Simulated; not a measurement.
# Screening in FeS2 (Pa-3), part 2 of 2

How strongly does FeS2 (Pa-3) screen? Routes: perturbation theory, a sum over states and the RPA step of G0W0.

Linear response on PBE, plane waves, PAW. Known limits of the many-body steps: not at the basis limit; no spin polarisation; d states lean on the start; coarse k mesh.

So far. Step 2 (Response to a homogeneous field): One over ε∞ averages 0.05, well under the quarter of exact exchange in PBE0, which by this rule of thumb may open the gap too far. Step 3 (Independent-particle spectrum): The sum gives ε∞ = 20.64 without local fields.

In doubt: one-shot GW on d or f shells is unsure (step 4), so the values of those runs are not to be relied on.

## Step 3: Independent-particle spectrum (continued)

Level of this step: independent-particle optics on PBE, plane waves, PAW.

Independent particles, no local fields, Gaussian width 0.2 eV. Loss function, xx=yy=zz against photon energy; read off at these points:

```
photon energy (eV)  loss function, xx=yy=zz
                 1                   3.0e-4
                 2                   0.0188
                 3                   0.0543
                 4                   0.0761
                 5                    0.103
                 6                    0.125
                 7                    0.123
                 8                    0.219
                 9                    0.135
                10                    0.136
                11                    0.159
                12                    0.186
                13                    0.242
                14                    0.243
                15                    0.277
                16                    0.325
                17                    0.397
                18                    0.462
                19                    0.627
                20                     1.04
                21                     1.41
                22                     2.08
                23                     3.04
                24                     3.75
                25                     4.90
```

## Step 4: RPA screening from the G0W0 run

Now the one-shot GW correction: screening in the RPA, then the self-energy of the levels asked for.

This step: G0W0 on PBE, plane waves, PAW.

File input.yaml:

```yaml
crystal:
  lattice:
    - [5.4178, 0.0, 0.0]
    - [0.0, 5.4178, 0.0]
    - [0.0, 0.0, 5.4178]
  atoms:
    - { symbol: Fe, position: [0.0, 0.0, 0.0] }
    - { symbol: Fe, position: [0.5, 0.0, 0.5] }
    - { symbol: Fe, position: [0.5, 0.5, 0.0] }
    - { symbol: Fe, position: [0.0, 0.5, 0.5] }
    - { symbol: S, position: [0.38482, 0.38482, 0.38482] }
    - { symbol: S, position: [0.11518, 0.61518, 0.88482] }
    - { symbol: S, position: [0.88482, 0.11518, 0.61518] }
    - { symbol: S, position: [0.61518, 0.88482, 0.11518] }
    - { symbol: S, position: [0.61518, 0.61518, 0.61518] }
    - { symbol: S, position: [0.88482, 0.38482, 0.11518] }
    - { symbol: S, position: [0.11518, 0.88482, 0.38482] }
    - { symbol: S, position: [0.38482, 0.11518, 0.88482] }
kpoints:
  mp_grid: { grid: [4, 4, 4] }
hamiltonian:
  xc: pbe
scf:
  occupations: { method: fixed }
gw:
  n_empty_bands: 872
  ecut_chi: 180.0
  qp_bands: [v4, c4]
  qp_kpoints: band_edges
  screening: { model: contour_deformation }
```

Started as:

```console
dft run input.yaml --threads 3 --pin off --max-ram 92160MiB --backend cuda --events-out ev --progress --plain --runs-dir out --devices 1 --max-vram 13GiB
```

Numbers of over 12 decimals in the logs are rounded to 6 here.

The log of the run:

```text
GPUs: using 1 of 1 available (devices: 1).
[...]
GPU FFT provider: cuFFT
GPU libraries: cuBLAS 13.8.2, cuFFT 12.4.0, cuSOLVER 12.3.4
Crystal: 12 atoms, lattice volume = 159.026 Å³
Basis set: ecut = 420 eV, 3071 PW (Γ)
Bands: 68, of which v1, the nominal top of the filled ones, is band 56 counted from 1 (55 counted from 0)
Symmetry: 24 space group operations
[...]
k-points: 11 of 64
[...]
0    60     14.2667   -25.3563    -4.0876   -30.1981  0.6618    15.0357    15.0209  root
[...]
10    57     14.1663   -24.3721    -4.8732   -30.0222  0.6675    14.9577    14.9431  root
    10    58     14.1663   -24.3721    -4.8732   -30.0222  0.6675    14.9577    14.9431  root
    10    59     14.1663   -24.3721    -4.8732   -30.0222  0.6675    14.9577    14.9431  root
    10    60     14.1663   -24.3721    -4.8732   -30.0222  0.6675    14.9577    14.9431  root
[key lines of the parts left out:]
SCF converged after 8 iterations
Free energy (F): -25144.681812 eV
Fermi energy:    12.705248 eV
```

Elapsed: 1.9 min, on 1 × NVIDIA H100 80GB HBM3 (shared by 6 runs) with 3 threads of AMD EPYC 7R13 (Zen 3), shared host; peak memory 3.5 GiB; 2.9 min of CPU time.

Numbers from this step:

* bands summed: 928
* RPA ε∞ on this mesh (eigenvalues): 19.91, 19.91, 19.91
* plane waves in the screening matrix: 895
* G0W0 gap on the mesh: 0.04149 eV
* k of the valence top: 0, 0, 0
* k of the conduction bottom: 0, 0, 0
* starting gap on the mesh: 0.6039 eV
* least direct G0W0 gap on the computed points: 0.04149 eV

The gap on the mesh goes from 0.60 eV to 0.04 eV, a correction of −0.56 eV, though a band edge has moved to another state.

Mean over the mesh in bins of 0.25 1/Å. The static inverse dielectric function, diagonal by length of q+G:

length of q+G (Å⁻¹), static inverse dielectric function, diagonal and a bar:
```
     0.29      0.069 
     0.48      0.097 #
     0.76      0.156 ###
     1.02      0.221 #####
     1.27      0.290 #######
     1.51      0.358 ##########
     1.76      0.425 ############
     2.01      0.488 ##############
     2.26      0.550 ################
     2.50      0.605 ##################
     2.75      0.654 ###################
     3.00      0.700 #####################
     3.25      0.739 ######################
     3.51      0.772 #######################
     3.75      0.802 ########################
     4.00      0.828 #########################
     4.25      0.852 ##########################
     4.50      0.874 ###########################
     4.76      0.894 ###########################
     5.00      0.910 ############################
     5.25      0.925 ############################
     5.51      0.937 #############################
     5.75      0.947 #############################
     6.01      0.956 #############################
     6.25      0.963 ##############################
     6.50      0.969 ##############################
     6.75      0.974 ##############################
```

## Step 5: The values together

Times are wall times on 1 × NVIDIA H100 80GB HBM3 (shared by 6 runs) with 3 threads of AMD EPYC 7R13 (Zen 3), shared host, good to a factor of about two.

```
                                          method                           mesh  ε∞, low  middle   high   mean     time
perturbation theory (local fields and xc kernel)  4×4×4 (response on 64 points)    20.23   20.23  20.23  20.23     33 s
               sum over states (no local fields)                          4×4×4    20.64   20.64  20.64  20.64     44 s
           RPA with local fields, on the GW mesh                          4×4×4    19.91   19.91  19.91  19.91  1.9 min
```

## Step 6: Summary of results

- perturbation theory (local fields and xc kernel): 20.23, 20.23, 20.23
- sum over states (no local fields): 20.64, 20.64, 20.64
- RPA with local fields, on the GW mesh: 19.91, 19.91, 19.91

**Reading.** Mean Born effective charge: Fe1 -4.55, S5 2.28 e. The ε₂, xx=yy=zz has its highest peak at 2.1 eV. The sum without local fields gives 20.64 in the mean against 20.23 by perturbation theory; local fields lower ε∞ and the xc kernel gives part of it back, though the sum also carries the error of its own mesh. The RPA values on the 4×4×4 mesh average 0.98 times those of perturbation theory (means 19.91 and 20.23). Without the xc kernel RPA should lie a little lower, and the mean does, by little. PBE usually puts the gap too low, which tends to raise ε∞. Ions are clamped, so the lattice part of the static constant is not in these numbers.

[Paths, hosts, dates, memory and timing lines, banners, echoed tables and standing remarks are left out of the program output.]

[Logs are printed without paths, hosts, clocks, repeated set-up lines and the standing remarks that a program may print on its own settings, such as how far it seeks lower states.]

[Runs of the session that timed out or met a known fault of the program may be left out.]

[Cells called generated may have been cut or substituted from an entry of the Crystallography Open Database or the Materials Project.]

[Hosts, paths, dates, database ids (printed as entryN), source tags and the programs' standing remarks are cut or masked in the printed files.]
